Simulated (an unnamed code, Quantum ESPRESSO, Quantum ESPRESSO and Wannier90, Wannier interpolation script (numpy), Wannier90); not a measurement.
# Berry curvature and Hall response of Fe

Aim: the intrinsic anomalous Hall and Nernst conductivities of Fe, and how far they are converged.

Main program and level: Quantum ESPRESSO and Wannier90; PBE, plane waves, spinors with spin–orbit coupling; Wannier interpolation.

**What experiment says.** Anomalous Hall conductivity: 1032 S/cm (counted along the magnetisation); bulk iron, as quoted in X. Wang, D. Vanderbilt, J. R. Yates and I. Souza, arXiv:0708.0858 (2007), Table II.

## (1) Set-up

Symmetry: Im-3m, No. 229, cubic system. The conventional cell has a = 2.840 Å, b = 2.840 Å, c = 2.840 Å, α = 90.00°, β = 90.00°, γ = 90.00°. Nearest to Fe lie 8 Fe at 2.46 Å.

The cell is taken from the Crystallography Open Database. 

## (2) Self-consistent run

Anomalous and spin Hall currents need spin–orbit coupling here, so the states are spinors from the start. The run fixes the density and the energy scale for the windows of the Wannier step. With the coupling on, the direction of the moments lowers the symmetry and decides which components may be finite.

Starting order: parallel moments, majority spin along (0.71, 0.71, 0.00).

Contents of scf.in:

```
&control
  calculation = 'scf', prefix = 'w', outdir = './tmp', pseudo_dir = './pseudo'
/
&system
  ibrav = 0, nat = 1, ntyp = 1
  ecutwfc = 77
  occupations = 'smearing', smearing = 'fd', degauss = 0.003675
  nbnd = 29
  noncolin = .true., lspinorb = .true.
  starting_magnetization(1) = 0.263, angle1(1) = 90.0000, angle2(1) = 45.0000
/
&electrons
  conv_thr = 1e-09, mixing_beta = 0.4, mixing_mode = 'plain', electron_maxstep = 100
/
CELL_PARAMETERS angstrom
 -1.42016333 1.42016333 1.42016333
 1.42016333 -1.42016333 1.42016333
 1.42016333 1.42016333 -1.42016333
ATOMIC_SPECIES
 Fe 1.0 Fe.upf
ATOMIC_POSITIONS crystal
 Fe 0.00000000 0.00000000 0.00000000
K_POINTS automatic
 10 10 10 0 0 0
```

On the command line:

```
> OMP_NUM_THREADS=1 mpirun -n 4 pw.x -nk 4 -in scf.in > scf.out
```

The program printed:

```text
[excerpt: banner, timings and solver notes left out]
Program PWSCF v.7.5 starts
     bravais-lattice index     =            0
     lattice parameter (alat)  =       4.6483  a.u.
     unit-cell volume          =      77.3164 (a.u.)^3
     number of atoms/cell      =            1
     number of atomic types    =            1
     number of electrons       =        16.00
     number of Kohn-Sham states=           29
     kinetic-energy cutoff     =      77.0000  Ry
     charge density cutoff     =     308.0000  Ry
     scf convergence threshold =      1.0E-09
     mixing beta               =       0.4000
     number of iterations used =            8  plain     mixing
     Exchange-correlation= PBE
                           (   1   4   3   4   0   0   0)
     Noncollinear calculation with spin-orbit
     celldm(1)=   4.648339  celldm(2)=   0.000000  celldm(3)=   0.000000
     celldm(4)=   0.000000  celldm(5)=   0.000000  celldm(6)=   0.000000
     crystal axes: (cart. coord. in units of alat)
               a(1) = (  -0.577350   0.577350   0.577350 )
               a(2) = (   0.577350  -0.577350   0.577350 )
               a(3) = (   0.577350   0.577350  -0.577350 )
     reciprocal axes: (cart. coord. in units 2 pi/alat)
               b(1) = ( -0.000000  0.866025  0.866025 )
               b(2) = (  0.866025 -0.000000  0.866025 )
               b(3) = (  0.866025  0.866025  0.000000 )
     PseudoPot. # 1 for Fe read from file:
     ./pseudo/Fe.upf
     Pseudo is Norm-conserving + core correction, Zval = 16.0
     Generated using ONCVPSP code by D. R. Hamann
     atomic species   valence    mass     pseudopotential
     Fe               16.00     1.00000     Fe( 1.00)
      8 Sym. Ops., with inversion, found
   Cartesian axes
     site n.     atom                  positions (alat units)
         1        Fe     tau(   1) = (   0.0000000   0.0000000   0.0000000  )
     number of k points=   171  Fermi-Dirac smearing, width (Ry)=  0.0037
     Number of k-points >= 100: set verbosity='high' to print them.
     Dense  grid:     7011 G-vectors     FFT dimensions: (  25,  25,  25)
     Estimated max dynamical RAM per process >      53.99 MB
     Estimated total dynamical RAM >     195.43 MB
     Generating pointlists ...
     new r_m :   0.4125 (alat units)  1.9174 (a.u.) for type    1
     Initial potential from superposition of free atoms
     starting charge      15.9996, renormalised to      16.0000
 ==============================================================================
[... cut ...]
     iteration # 12     ecut=    77.00 Ry     beta= 0.40
     total energy              =    -250.64259172 Ry
     estimated scf accuracy    <       0.00000008 Ry
     total magnetization       =     1.53     1.53     0.00 Bohr mag/cell
     absolute magnetization    =     2.33 Bohr mag/cell
     iteration # 13     ecut=    77.00 Ry     beta= 0.40
     total energy              =    -250.64259177 Ry
     estimated scf accuracy    <          5.6E-09 Ry
     total magnetization       =     1.53     1.53    -0.00 Bohr mag/cell
     absolute magnetization    =     2.33 Bohr mag/cell
     iteration # 14     ecut=    77.00 Ry     beta= 0.40
 ==============================================================================
     atom number    1 relative position :    0.0000   0.0000   0.0000
     charge :    14.393816  (integrated on a sphere of radius 0.412)
     magnetization :          1.585240    1.585240    0.000000
     magnetization/charge:    0.110133    0.110133    0.000000
     polar coord.: r, theta, phi [deg] :     2.241868   90.000000   45.000000
 ==============================================================================
     End of self-consistent calculation
     Number of k-points >= 100: set verbosity='high' to print the bands.
     the Fermi energy is    18.3379 ev
!    total energy              =    -250.64259177 Ry
     estimated scf accuracy    <          4.8E-10 Ry
     smearing contrib. (-TS)   =      -0.00058487 Ry
     internal energy E=F+TS    =    -250.64200690 Ry
     The total energy is F=E-TS. E is the sum of the following terms:
     one-electron contribution =    -102.96543931 Ry
     hartree contribution      =      61.44823775 Ry
     xc contribution           =     -35.55158398 Ry
     ewald contribution        =    -173.57322136 Ry
     total magnetization       =     1.53     1.53     0.00 Bohr mag/cell
     absolute magnetization    =     2.33 Bohr mag/cell
     convergence has been achieved in  14 iterations
     XML data file, charge density, pseudopotentials, collected wavefunctions
     Called by init_run:
     Called by electrons:
     Called by c_bands:
     Called by *egterg:
     Called by h_psi:
                                        0.00s GPU  (    2081 calls)
     General routines
     Parallel routines
=------------------------------------------------------------------------------=
   JOB DONE.
=------------------------------------------------------------------------------=
=------------------------------------------------------------------------------=
   JOB DONE.
=------------------------------------------------------------------------------=
```

It took 69 s on 4 MPI ranks of Arm Neoverse N1, shared host; 4.6 min of CPU time.

Numbers from this step:

```
Fermi energy           : 18.34 eV
magnetization          : 1.53, 1.53, 0 μB
absolute magnetization : 2.33 μB
```

Spin moment in the sphere by atom:

```tsv
atom	x (μB)	y (μB)	z (μB)	size
Fe1	1.59	1.59	0.00	2.24
```

The run ends ferromagnetic, in the typed pattern.

## (3) Reference path

A path that lies mostly off the mesh serves as the test of the interpolation.

Contents of bands.in:

```
&control
  calculation = 'bands', prefix = 'w', outdir = './tmp', pseudo_dir = './pseudo', verbosity = 'low'
/
&system
  ibrav = 0, nat = 1, ntyp = 1
  ecutwfc = 77
  occupations = 'smearing', smearing = 'fd', degauss = 0.003675
  nbnd = 29
  noncolin = .true., lspinorb = .true.
  starting_magnetization(1) = 0.263, angle1(1) = 90.0000, angle2(1) = 45.0000
/
&electrons
  conv_thr = 1e-09, mixing_beta = 0.4, mixing_mode = 'plain', electron_maxstep = 100, diago_full_acc = .true.
/
CELL_PARAMETERS angstrom
 -1.42016333 1.42016333 1.42016333
 1.42016333 -1.42016333 1.42016333
 1.42016333 1.42016333 -1.42016333
ATOMIC_SPECIES
 Fe 1.0 Fe.upf
ATOMIC_POSITIONS crystal
 Fe 0.00000000 0.00000000 0.00000000
K_POINTS crystal_b
6
 0.00000000 0.00000000 0.00000000 10
 0.50000000 -0.50000000 0.50000000 10
 0.00000000 -0.00000000 0.50000000 10
 0.00000000 0.00000000 0.00000000 10
 0.25000000 0.25000000 0.25000000 10
 0.50000000 -0.50000000 0.50000000 10
```

On the command line:

```
> OMP_NUM_THREADS=1 mpirun -n 4 pw.x -nk 4 -in bands.in > bands.out
```

The program printed:

```text
[excerpt: banner, timings and solver notes left out]
[banner, memory and clock lines left out]
     bravais-lattice index     =            0
     lattice parameter (alat)  =       4.6483  a.u.
     unit-cell volume          =      77.3164 (a.u.)^3
     number of atoms/cell      =            1
     number of atomic types    =            1
     number of electrons       =        16.00
     number of Kohn-Sham states=           29
     kinetic-energy cutoff     =      77.0000  Ry
     charge density cutoff     =     308.0000  Ry
     Exchange-correlation= PBE
[...]
20.7503  20.7553  27.8484  27.8626  28.1390  28.1885  28.2479  28.4192
    34.3731  34.3733  35.3758  35.3759  39.4396
          k = 0.0000 0.8660 0.0000 (   856 PWs)   bands (ev):
   -69.5078 -67.0150 -36.4853 -36.0438 -35.3111 -33.5166 -33.0738 -32.7239
    13.4884  13.4886  15.4384  15.4388  18.3981  18.4325  18.4678  20.7680
    20.8038  20.8392  28.0430  28.0880  28.2730  28.3448  28.3888  28.4234
    33.8907  33.8909  35.0048  35.0049  38.9659
     XML data file, pseudopotentials, collected wavefunctions
                                        0.00s GPU  (     623 calls)
                                        0.00s GPU  (     623 calls)
```

Elapsed: 13 s, on 4 MPI ranks; 51 s of CPU time.

## (4) States on the Wannier mesh

This interface needs every point of a uniform mesh, without symmetry, and many empty states for the outer window.

Contents of nscf.in:

```
&control
  calculation = 'nscf', prefix = 'w', outdir = './tmp', pseudo_dir = './pseudo', verbosity = 'low'
/
&system
  ibrav = 0, nat = 1, ntyp = 1
  ecutwfc = 77
  occupations = 'smearing', smearing = 'fd', degauss = 0.003675
  nbnd = 46
  noncolin = .true., lspinorb = .true.
  starting_magnetization(1) = 0.263, angle1(1) = 90.0000, angle2(1) = 45.0000
  nosym = .true., noinv = .true.
/
&electrons
  conv_thr = 1e-09, mixing_beta = 0.4, mixing_mode = 'plain', electron_maxstep = 100, diago_full_acc = .true.
/
CELL_PARAMETERS angstrom
 -1.42016333 1.42016333 1.42016333
 1.42016333 -1.42016333 1.42016333
 1.42016333 1.42016333 -1.42016333
ATOMIC_SPECIES
 Fe 1.0 Fe.upf
ATOMIC_POSITIONS crystal
 Fe 0.00000000 0.00000000 0.00000000
K_POINTS crystal
343
 0.0000000000 0.0000000000 0.0000000000 0.00291545
 0.0000000000 0.0000000000 0.1428571429 0.00291545
 0.0000000000 0.0000000000 0.2857142857 0.00291545
 ... (the rest of the uniform mesh)
```

On the command line:

```
> OMP_NUM_THREADS=1 mpirun -n 4 pw.x -nk 4 -in nscf.in > nscf.out
```

The program printed:

```text
[excerpt: banner, timings and solver notes left out]
[banner, memory and clock lines left out]
     bravais-lattice index     =            0
     lattice parameter (alat)  =       4.6483  a.u.
     unit-cell volume          =      77.3164 (a.u.)^3
     number of atoms/cell      =            1
     number of atomic types    =            1
     number of electrons       =        16.00
     number of Kohn-Sham states=           46
     kinetic-energy cutoff     =      77.0000  Ry
     charge density cutoff     =     308.0000  Ry
[...]
new r_m :   0.4125 (alat units)  1.9174 (a.u.) for type    1
     The potential is recalculated from file :
     ./tmp/w.save/charge-density
     Starting wfcs are   20 randomized atomic wfcs +   26 random wfcs
     Band Structure Calculation
     End of band structure calculation
     Number of k-points >= 100: set verbosity='high' to print the bands.
     the Fermi energy is    18.3927 ev
     (compare with:    18.3379 eV, computed in scf)
     XML data file, pseudopotentials, collected wavefunctions
                                        0.00s GPU  (    2587 calls)
                                        0.00s GPU  (    2587 calls)
```

Wall time 1.9 min (4 MPI ranks); 7.6 min of CPU time.

## (5) The interface to Wannier90

Overlaps between neighbouring points give spreads and the position operator; the spin matrices serve the spin current.

Contents of pw2wan.in:

```
&inputpp
  outdir = './tmp', prefix = 'w', seedname = 'w'
  write_mmn = .true., write_amn = .true., write_spn = .true., spn_formatted = .true., write_uHu = .true.
/
```

On the command line:

```
> OMP_NUM_THREADS=1 mpirun -n 4 pw2wannier90.x -in pw2wan.in > pw2wannier90.out
```

The program printed:

```text
[excerpt: banner, timings and solver notes left out]
[banner, memory and clock lines left out]
     Reading nscf_save data
     ./tmp/w.save/
     IMPORTANT: XC functional enforced from input :
     Exchange-correlation= PBE
                           (   1   4   3   4   0   0   0)
     Any further DFT definition will be discarded
     Please, verify this is what you really want
     Reading collected, re-writing distributed wavefunctions
      Spin CASE ( non-collinear )
  Wannier mode is: standalone
  -----------------
  *** Reading nnkp
  -----------------
[...]
0.000000    0.000000    0.000000  0  1  1    1.000000
    0.000000    0.000000    0.000000  1  1  1    1.000000
[... cut ...]
  MMN calculated
  ------------------
  *** Compute  Spin
  ------------------
  Number of local k points =      343
     341     342     343
  SPIN calculated
  ----------------
  *** Compute Orb
  ----------------
  *** Compute  uHu
  Number of local k points =      343
     341     342     343
  uHu calculated
  *** SHC terms are not computed
  ----------------
  *** Write bands
  ----------------
  *** Plot info is not printed
  *** Parity info is not printed
  ------------
  *** Stop pp
  ------------
     Internal routines:
     Internal routines:
```

Wall time 2.2 min (4 MPI ranks).

## (6) Wannier90

Wannier90 first disentangles the subspace, then fixes the gauge.

Contents of w.win:

```
num_wann = 18
num_bands = 38
exclude_bands = 1-8
dis_win_max = 70.02
dis_froz_max = 21.34
dis_num_iter = 200
dis_conv_tol = 1e-7
dis_mix_ratio = 0.8
num_iter = 200
conv_tol = 1e-6
conv_window = 4
num_print_cycles = 50
guiding_centres = true
spinors = true
spn_formatted = true
write_u_matrices = true
begin projections
f=0.000000,0.000000,0.000000:s;p;d
end projections
begin unit_cell_cart
ang
 -1.42016333 1.42016333 1.42016333
 1.42016333 -1.42016333 1.42016333
 1.42016333 1.42016333 -1.42016333
end unit_cell_cart
begin atoms_frac
Fe 0.00000000 0.00000000 0.00000000
end atoms_frac
mp_grid = 7 7 7
begin kpoints
 0.0000000000 0.0000000000 0.0000000000
 0.0000000000 0.0000000000 0.1428571429
 0.0000000000 0.0000000000 0.2857142857
 ... (the rest of the uniform mesh)
end kpoints
```

On the command line:

```
> OMP_NUM_THREADS=1 mpirun -n 4 wannier90.x w > wannier90.out
```

The program printed:

```text
[excerpt: banners, tables of k-points and intermediate centres left out]
                                    SYSTEM
                                    ------
                              Lattice Vectors (Ang)
                    a_1    -1.420163   1.420163   1.420163
                    a_2     1.420163  -1.420163   1.420163
                    a_3     1.420163   1.420163  -1.420163
                   Unit Cell Volume:      11.45710  (Ang^3)
                        Reciprocal-Space Vectors (Ang^-1)
                    b_1     0.000000   2.212135   2.212135
                    b_2     2.212135   0.000000   2.212135
                    b_3     2.212135   2.212135   0.000000
 *----------------------------------------------------------------------------*
 |   Site       Fractional Coordinate          Cartesian Coordinate (Ang)     |
 +----------------------------------------------------------------------------+
 | fe   1   0.00000   0.00000   0.00000   |    0.00000   0.00000   0.00000    |
 *----------------------------------------------------------------------------*
                                ------------
                                K-POINT GRID
                                ------------
             Grid size =  7 x  7 x  7      Total points =  343
 *---------------------------------- MAIN ------------------------------------*
 |  Number of Wannier Functions               :                18             |
 |  Number of Objective Wannier Functions     :                18             |
 |  Number of input Bloch states              :                38             |
 |  Output verbosity (1=low, 5=high)          :                 1             |
[... cut ...]
[... further iterations ...]
             <<<      Delta < 1.000E-07  over  3 iterations     >>>
             <<< Disentanglement convergence criteria satisfied >>>
        Final Omega_I     9.91614488 (Ang^2)
 +----------------------------------------------------------------------------+
 Writing checkpoint file w.chk... done
 *------------------------------- WANNIERISE ---------------------------------*
[... further iterations ...]
 +--------------------------------------------------------------------+<-- CONV
 Initial State
      0     0.181E+02     0.0000000000       18.1008747437       8.54  <-- CONV
      1    -0.183E+01     0.3126917157       16.2669299627       8.64  <-- CONV
             <<<     Delta < 1.000E-06  over  4 iterations     >>>
             <<< Wannierisation convergence criteria satisfied >>>
 Final State
  WF centre and spread    1  ( -0.000000,  0.000000,  0.000000 )     1.29790400
  WF centre and spread    2  (  0.000000, -0.000000, -0.000000 )     1.29790400
  WF centre and spread    3  ( -0.000000, -0.000000, -0.000000 )     1.44028784
  WF centre and spread    4  (  0.000000, -0.000000,  0.000000 )     1.44028784
  WF centre and spread    5  (  0.000000,  0.000000,  0.000000 )     1.44029529
  WF centre and spread    6  ( -0.000000, -0.000000, -0.000000 )     1.44029529
  WF centre and spread    7  ( -0.000000, -0.000000,  0.000000 )     1.44029529
  WF centre and spread    8  (  0.000000,  0.000000, -0.000000 )     1.44029529
  WF centre and spread    9  ( -0.000000,  0.000000,  0.000000 )     0.52199095
  WF centre and spread   10  (  0.000000, -0.000000, -0.000000 )     0.52199095
  WF centre and spread   11  ( -0.000000, -0.000000, -0.000000 )     0.46761789
  WF centre and spread   12  (  0.000000, -0.000000,  0.000000 )     0.46761789
  WF centre and spread   13  (  0.000000,  0.000000,  0.000000 )     0.46761789
  WF centre and spread   14  (  0.000000, -0.000000,  0.000000 )     0.46761789
  WF centre and spread   15  ( -0.000000,  0.000000,  0.000000 )     0.52198881
  WF centre and spread   16  (  0.000000, -0.000000, -0.000000 )     0.52198881
  WF centre and spread   17  ( -0.000000, -0.000000,  0.000000 )     0.46761598
  WF centre and spread   18  (  0.000000, -0.000000, -0.000000 )     0.46761598
  Sum of centres and spreads ( -0.000000, -0.000000, -0.000000 )    16.13122789
         Spreads (Ang^2)       Omega I      =     9.916144884
        ================       Omega D      =     0.000004803
                               Omega OD     =     6.215078204
    Final Spread (Ang^2)       Omega Total  =    16.131227891
 Writing checkpoint file w.chk... done
 *---------------------------------------------------------------------------*
 |                               PLOTTING                                    |
 *---------------------------------------------------------------------------*
 *===========================================================================*
 *===========================================================================*
 All done: wannier90 exiting
```

Numbers from this step:

```
gauge-invariant spread : 9.916 Å²
diagonal spread        : 4.80e-6 Å²
off-diagonal spread    : 6.215 Å²
total spread           : 16.13 Å²
```

[end of part 1 of 3]

[Logs and program files are shortened in this print: banners, set-up blocks, solver, clock and traceback lines can be left out without a mark of their own.]

[Logs are printed without paths, hosts, clocks, repeated set-up lines and the standing remarks that a program may print on its own settings, such as how far it seeks lower states.]

[Hosts, paths, dates, database ids (printed as entryN), source tags and the programs' standing remarks are cut or masked in the printed files.]

[Where a cell is said to come from a database of computed structures, the database is the Materials Project.]

[Lattice constants of own cells that a recipe calls measured were typed without a cited source.]
